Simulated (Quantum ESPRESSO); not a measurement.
## CuCl: band edges, effective masses and transport

Wanted: the gap, valleys, effective masses and constant-relaxation-time transport of CuCl.

Method: DFT LDA, scalar-relativistic, plane waves, GBRV ultrasoft pseudopotentials, in Quantum ESPRESSO 7.5.

## 1. The structure

The structure is trigonal, space group R3m (No. 160). The conventional cell has a = 3.834 Å, b = 3.834 Å, c = 9.206 Å, α = 90.00°, β = 90.00°, γ = 120.00°. Nearest to Cu lie 4 Cl at 2.32 to 2.38 Å. Nearest to Cl lie 4 Cu at 2.32 to 2.38 Å. Farther neighbours and most contacts between anions are not listed.

## 2. A first look on a coarse mesh

A cheap first run: it tells metal from semiconductor and sets the mesh and the occupations of what follows.

probe.in reads:

```
&control
   calculation = 'scf'
   prefix = 'x'
   outdir = './tmp'
   pseudo_dir = './pseudo'
   tprnfor = .true.
   tstress = .true.
   verbosity = 'high'
/
&system
   ibrav = 0
   nat = 2
   ntyp = 2
   ecutwfc = 45.0
   ecutrho = 270.0
   occupations = 'smearing'
   smearing = 'gaussian'
   degauss = 0.01
/
&electrons
   conv_thr = 1.0d-07
   mixing_beta = 0.7
   electron_maxstep = 100
/
ATOMIC_SPECIES
 Cu     63.5460  Cu.upf
 Cl     35.4500  Cl.upf
CELL_PARAMETERS angstrom
     1.917159045    1.106872290    3.068560000
    -1.917159045    1.106872290    3.068560000
     0.000000000   -2.213744581    3.068560000
ATOMIC_POSITIONS crystal
 Cu     0.987294000   0.987294000   0.987294000
 Cl     0.245706000   0.245706000   0.245706000
K_POINTS automatic
 6 6 6 0 0 0
```

Run with:

```
> OMP_NUM_THREADS=1 mpirun -n 4 pw.x -nk 4 -in probe.in > probe.out
```

The program printed:

```text
Program PWSCF v.7.5

     This program is part of the open-source Quantum ESPRESSO suite
     for quantum simulation of materials; please cite
         "P. Giannozzi et al., J. Phys.:Condens. Matter 21 395502 (2009);
         "P. Giannozzi et al., J. Phys.:Condens. Matter 29 465901 (2017);
         "P. Giannozzi et al., J. Chem. Phys. 152 154105 (2020);
     in publications or presentations arising from this work. More details at

     Message from routine setup:
     using ibrav=0 with symmetry is DISCOURAGED, use correct ibrav instead

     G-vector sticks info
     --------------------
     sticks:   dense  smooth     PW     G-vecs:    dense   smooth      PW
     Sum         959     645    199                19771    10789    1927

     Using Slab Decomposition

     bravais-lattice index     =            0
     lattice parameter (alat)  =       7.1502  a.u.
     unit-cell volume          =     263.6563 (a.u.)^3
     number of atoms/cell      =            2
     number of atomic types    =            2
     number of electrons       =        26.00
     number of Kohn-Sham states=           17
     kinetic-energy cutoff     =      45.0000  Ry
     charge density cutoff     =     270.0000  Ry
     scf convergence threshold =      1.0E-07
     mixing beta               =       0.7000
     number of iterations used =            8  plain     mixing
     Exchange-correlation=  SLA  PZ   NOGX NOGC
                           (   1   1   0   0   0   0   0)

     celldm(1)=   7.150242  celldm(2)=   0.000000  celldm(3)=   0.000000
     celldm(4)=   0.000000  celldm(5)=   0.000000  celldm(6)=   0.000000

     crystal axes: (cart. coord. in units of alat)
               a(1) = (   0.506683   0.292534   0.810985 )
               a(2) = (  -0.506683   0.292534   0.810985 )
               a(3) = (   0.000000  -0.585067   0.810985 )

     reciprocal axes: (cart. coord. in units 2 pi/alat)
               b(1) = (  0.986810  0.569735  0.411023 )
               b(2) = ( -0.986810  0.569735  0.411023 )
               b(3) = (  0.000000 -1.139470  0.411023 )

     PseudoPot. # 1 for Cu read from file:
     ./pseudo/Cu.upf
     Pseudo is Ultrasoft + core correction, Zval = 19.0
     Using radial grid of  867 points,  6 beta functions with:
                l(1) =   0
                l(2) =   0
                l(3) =   1
                l(4) =   1
                l(5) =   2
                l(6) =   2
     Q(r) pseudized with  8 coefficients,  rinner =    1.150   1.150   1.150
                                                       1.150   1.150

     PseudoPot. # 2 for Cl read from file:
     ./pseudo/Cl.upf
     Pseudo is Ultrasoft + core correction, Zval =  7.0
     Using radial grid of  909 points,  6 beta functions with:
                l(1) =   0
                l(2) =   0
                l(3) =   1
                l(4) =   1
                l(5) =   2
                l(6) =   2
     Q(r) pseudized with  8 coefficients,  rinner =    1.300   1.300   1.300
                                                       1.300   1.300

     atomic species   valence    mass     pseudopotential
     Cu               19.00    63.54600     Cu( 1.00)
     Cl                7.00    35.45000     Cl( 1.00)

      6 Sym. Ops. (no inversion) found

                                    s                        frac. trans.

      isym =  1     identity

 cryst.   s( 1) = (     1          0          0      )
                  (     0          1          0      )
                  (     0          0          1      )

 cart.    s( 1) = (  1.0000000  0.0000000  0.0000000 )
                  ( -0.0000000  1.0000000 -0.0000000 )
                  ( -0.0000000 -0.0000000  1.0000000 )

      isym =  2     120 deg rotation - cryst. axis [0,0,1]

 cryst.   s( 2) = (     0          1          0      )
                  (     0          0          1      )
                  (     1          0          0      )

 cart.    s( 2) = ( -0.5000000 -0.8660254 -0.0000000 )
                  (  0.8660254 -0.5000000 -0.0000000 )
                  ( -0.0000000  0.0000000  1.0000000 )

      isym =  3     120 deg rotation - cryst. axis [0,0,-1]

 cryst.   s( 3) = (     0          0          1      )
                  (     1          0          0      )
                  (     0          1          0      )

 cart.    s( 3) = ( -0.5000000  0.8660254  0.0000000 )
                  ( -0.8660254 -0.5000000 -0.0000000 )
                  (  0.0000000  0.0000000  1.0000000 )

      isym =  4     inv. 180 deg rotation - cart. axis [1,0,0]

 cryst.   s( 4) = (     0          1          0      )
                  (     1          0          0      )
                  (     0          0          1      )

 cart.    s( 4) = ( -1.0000000  0.0000000  0.0000000 )
                  (  0.0000000  1.0000000 -0.0000000 )
                  (  0.0000000 -0.0000000  1.0000000 )

      isym =  5     inv. 180 deg rotation - cryst. axis [0,1,0]

 cryst.   s( 5) = (     1          0          0      )
                  (     0          0          1      )
                  (     0          1          0      )

 cart.    s( 5) = (  0.5000000  0.8660254  0.0000000 )
                  (  0.8660254 -0.5000000 -0.0000000 )
                  ( -0.0000000  0.0000000  1.0000000 )

      isym =  6     inv. 180 deg rotation - cryst. axis [1,1,0]

 cryst.   s( 6) = (     0          0          1      )
                  (     0          1          0      )
                  (     1          0          0      )

 cart.    s( 6) = (  0.5000000 -0.8660254 -0.0000000 )
                  ( -0.8660254 -0.5000000 -0.0000000 )
                  (  0.0000000  0.0000000  1.0000000 )

   Cartesian axes

     site n.     atom                  positions (alat units)
         1        Cu     tau(   1) = (   0.0000000  -0.0000000   2.4020416  )
         2        Cl     tau(   2) = (  -0.0000000  -0.0000000   0.5977916  )

   Crystallographic axes

     site n.     atom                  positions (cryst. coord.)
         1        Cu     tau(   1) = (  0.9872940  0.9872940  0.9872940  )
         2        Cl     tau(   2) = (  0.2457060  0.2457060  0.2457060  )

     number of k points=    32  Gaussian smearing, width (Ry)=  0.0100
                       cart. coord. in units 2pi/alat
        k(    1) = (   0.0000000   0.0000000   0.0000000), wk =   0.0092593
        k(    2) = (   0.0000000  -0.1899117   0.0685038), wk =   0.0555556
        k(    3) = (   0.0000000  -0.3798235   0.1370076), wk =   0.0555556
        k(    4) = (  -0.0000000   0.5697352  -0.2055114), wk =   0.0277778
[...]
occupation numbers
[...]
k =-0.3289 0.5697 0.0000 (  1352 PWs)   bands (ev):

[...]
occupation numbers
[...]
k = 0.4934 0.2849-0.4110 (  1340 PWs)   bands (ev):

[...]
occupation numbers
[...]
k = 0.0000 0.0000 0.2055 (  1357 PWs)   bands (ev):

[...]
occupation numbers
[...]
k = 0.0000-0.1899 0.2740 (  1353 PWs)   bands (ev):

[...]
occupation numbers
[...]
k =-0.0000 0.7596-0.0685 (  1349 PWs)   bands (ev):

[...]
occupation numbers
[...]
k = 0.0000 0.5697 0.0000 (  1341 PWs)   bands (ev):

[...]
k = 0.0000 0.3798 0.0685 (  1340 PWs)   bands (ev):

[...]
k =-0.1645-0.0950 0.3425 (  1342 PWs)   bands (ev):

[...]
k =-0.1645 0.8546 0.0000 (  1347 PWs)   bands (ev):

[...]
k =-0.1645 0.6647 0.0685 (  1349 PWs)   bands (ev):

[...]
k =-0.1645 0.4748 0.1370 (  1341 PWs)   bands (ev):

[...]
k = 0.6579 0.3798-0.3425 (  1340 PWs)   bands (ev):

[...]
k = 0.6579 0.1899-0.2740 (  1339 PWs)   bands (ev):

[...]
k = 0.6579-0.0000-0.2055 (  1352 PWs)   bands (ev):

[...]
occupation numbers
[...]
k = 0.4934 0.2849-0.2055 (  1335 PWs)   bands (ev):

[...]
occupation numbers
[...]
k = 0.0000 0.0000 0.4110 (  1344 PWs)   bands (ev):

[...]
occupation numbers
[...]
k = 0.0000 0.9496 0.0685 (  1332 PWs)   bands (ev):

[...]
occupation numbers
[...]
k = 0.0000 0.7596 0.1370 (  1337 PWs)   bands (ev):

[...]
15.4986

     occupation numbers
[...]
0.0000

          k = 0.8223 0.4748-0.2740 (  1343 PWs)   bands (ev):

[...]
14.4804

     occupation numbers
[...]
0.0000

          k = 0.8223 0.2849-0.2055 (  1332 PWs)   bands (ev):

  -103.3265 -61.2185 -61.2184 -61.2092  -9.3452   0.8197   1.2701   1.8768
     5.2277   5.3680   5.5802   5.8245   6.1678  11.5187  12.0835  13.7146
    15.5260

     occupation numbers
     1.0000   1.0000   1.0000   1.0000   1.0000   1.0000   1.0000   1.0000
     1.0000   1.0000   1.0000   1.0000   1.0000   0.0000   0.0000   0.0000
     0.0000

          k =-0.0000 0.0000-0.6165 (  1356 PWs)   bands (ev):

  -103.3266 -61.2183 -61.2183 -61.2094  -9.4550   0.3923   1.9406   1.9406
     5.4449   5.4449   5.5563   6.4354   6.4354   9.5747  13.7265  13.8034
    13.8034

     occupation numbers
     1.0000   1.0000   1.0000   1.0000   1.0000   1.0000   1.0000   1.0000
     1.0000   1.0000   1.0000   1.0000   1.0000   0.0000   0.0000   0.0000
     0.0000

     the Fermi energy is     7.1911 ev

!    total energy              =    -436.88766937 Ry
     estimated scf accuracy    <       0.00000010 Ry
     smearing contrib. (-TS)   =      -0.00000970 Ry
     internal energy E=F+TS    =    -436.88765967 Ry

     The total energy is F=E-TS. E is the sum of the following terms:
     one-electron contribution =    -386.24027769 Ry
     hartree contribution      =     202.72405626 Ry
     xc contribution           =     -47.71226564 Ry
     ewald contribution        =    -205.65917261 Ry

     convergence has been achieved in   9 iterations

     negative rho (up, down):  1.357E-02 0.000E+00

     Forces acting on atoms (cartesian axes, Ry/au):

     atom    1 type  1   force =     0.00000000   -0.00000000    0.00188899
     atom    2 type  2   force =    -0.00000000    0.00000000   -0.00188899
     The non-local contrib.  to forces
     atom    1 type  1   force =     0.00000000   -0.00000000    0.01549060
     atom    2 type  2   force =     0.00000000   -0.00000000    0.00993903
     The ionic contribution  to forces
     atom    1 type  1   force =     0.00000000   -0.00000001   -0.03269980
     atom    2 type  2   force =    -0.00000000    0.00000001    0.03269980
     The local contribution  to forces
     atom    1 type  1   force =    -0.00000000    0.00000000    0.01906748
     atom    2 type  2   force =    -0.00000000    0.00000000   -0.04429979
     The core correction contribution to forces
     atom    1 type  1   force =     0.00000000   -0.00000000    0.00001264
     atom    2 type  2   force =    -0.00000000    0.00000000   -0.00024502
     The Hubbard contrib.    to forces
     atom    1 type  1   force =     0.00000000    0.00000000    0.00000000
     atom    2 type  2   force =     0.00000000    0.00000000    0.00000000
     The SCF correction term to forces
     atom    1 type  1   force =     0.00000000    0.00000000    0.00000695
     atom    2 type  2   force =    -0.00000000   -0.00000000    0.00000587

     Total force =     0.002671     Total SCF correction =     0.000009

     Computing stress (Cartesian axis) and pressure

     negative rho (up, down):  1.357E-02 0.000E+00
          total   stress  (Ry/bohr**3)                   (kbar)     P=      -68.76
  -0.00047857   0.00000000   0.00000000          -70.40        0.00        0.00
   0.00000000  -0.00047857  -0.00000000            0.00      -70.40       -0.00
  -0.00000000  -0.00000000  -0.00044511           -0.00       -0.00      -65.48

     kinetic stress (kbar)  19678.21     -0.00      0.00
                               -0.00  19678.21      0.00
                                0.00      0.00  19774.28

     local   stress (kbar) -27402.80      0.00      0.00
                                0.00 -27402.80      0.00
                                0.00      0.00 -24492.91

     nonloc. stress (kbar)  15232.97     -0.00     -0.00
                               -0.00  15232.97      0.00
                               -0.00      0.00  15226.72

     hartree stress (kbar)  38009.23      0.00     -0.00
                                0.00  38009.23     -0.00
                               -0.00     -0.00  37089.93

     exc-cor stress (kbar)  -5693.45      0.00      0.00
                                0.00  -5693.45      0.00
                                0.00      0.00  -5693.45

     corecor stress (kbar)  -2337.63      0.00     -0.00
                                0.00  -2337.63      0.00
                               -0.00      0.00  -2337.89

     ewald   stress (kbar) -37556.93     -0.00      0.00
                               -0.00 -37556.93     -0.00
                                0.00     -0.00 -39632.16

     hubbard stress (kbar)      0.00      0.00      0.00
                                0.00      0.00      0.00
                                0.00      0.00      0.00

     DFT-D   stress (kbar)      0.00      0.00      0.00
[...]
XDM     stress (kbar)      0.00      0.00      0.00
[...]
dft-nl  stress (kbar)      0.00      0.00      0.00
                                0.00      0.00      0.00
                                0.00      0.00      0.00

     TS-vdW  stress (kbar)      0.00      0.00      0.00
                                0.00      0.00      0.00
                                0.00      0.00      0.00

     MDB     stress (kbar)      0.00      0.00      0.00
                                0.00      0.00      0.00
                                0.00      0.00      0.00

     3D-RISM stress (kbar)      0.00      0.00      0.00
                                0.00      0.00      0.00
                                0.00      0.00      0.00

     Writing all to output data dir ./tmp/x.save/ :
     XML data file, charge density, pseudopotentials, collected wavefunctions

   JOB DONE.
```

It took 4.2 s on 4 MPI ranks of Intel Xeon Platinum 8488C (Sapphire Rapids), shared host; peak memory 0.08 GiB; 16 s of CPU time.

This step gave:

* free energy: -5944.1596 eV
* energy per atom: -2972.0797 eV
* volume per atom: 19.53 Å³
* pressure: -6.876 GPa
* gap on the ground-state mesh: 0.3906 eV

The cell starts stretched (-6.9 GPa), and the mesh shows a gap of 0.39 eV.

[end of part 1 of 5]

[Launcher and loader lines and one remark on files are left out of these logs.]

[Logs are printed without paths, hosts, clocks, repeated set-up lines and the standing remarks that a program may print on its own settings, such as how far it seeks lower states.]

[Hosts, paths, dates, database ids (printed as entryN), source tags and the programs' standing remarks are cut or masked in the printed files.]
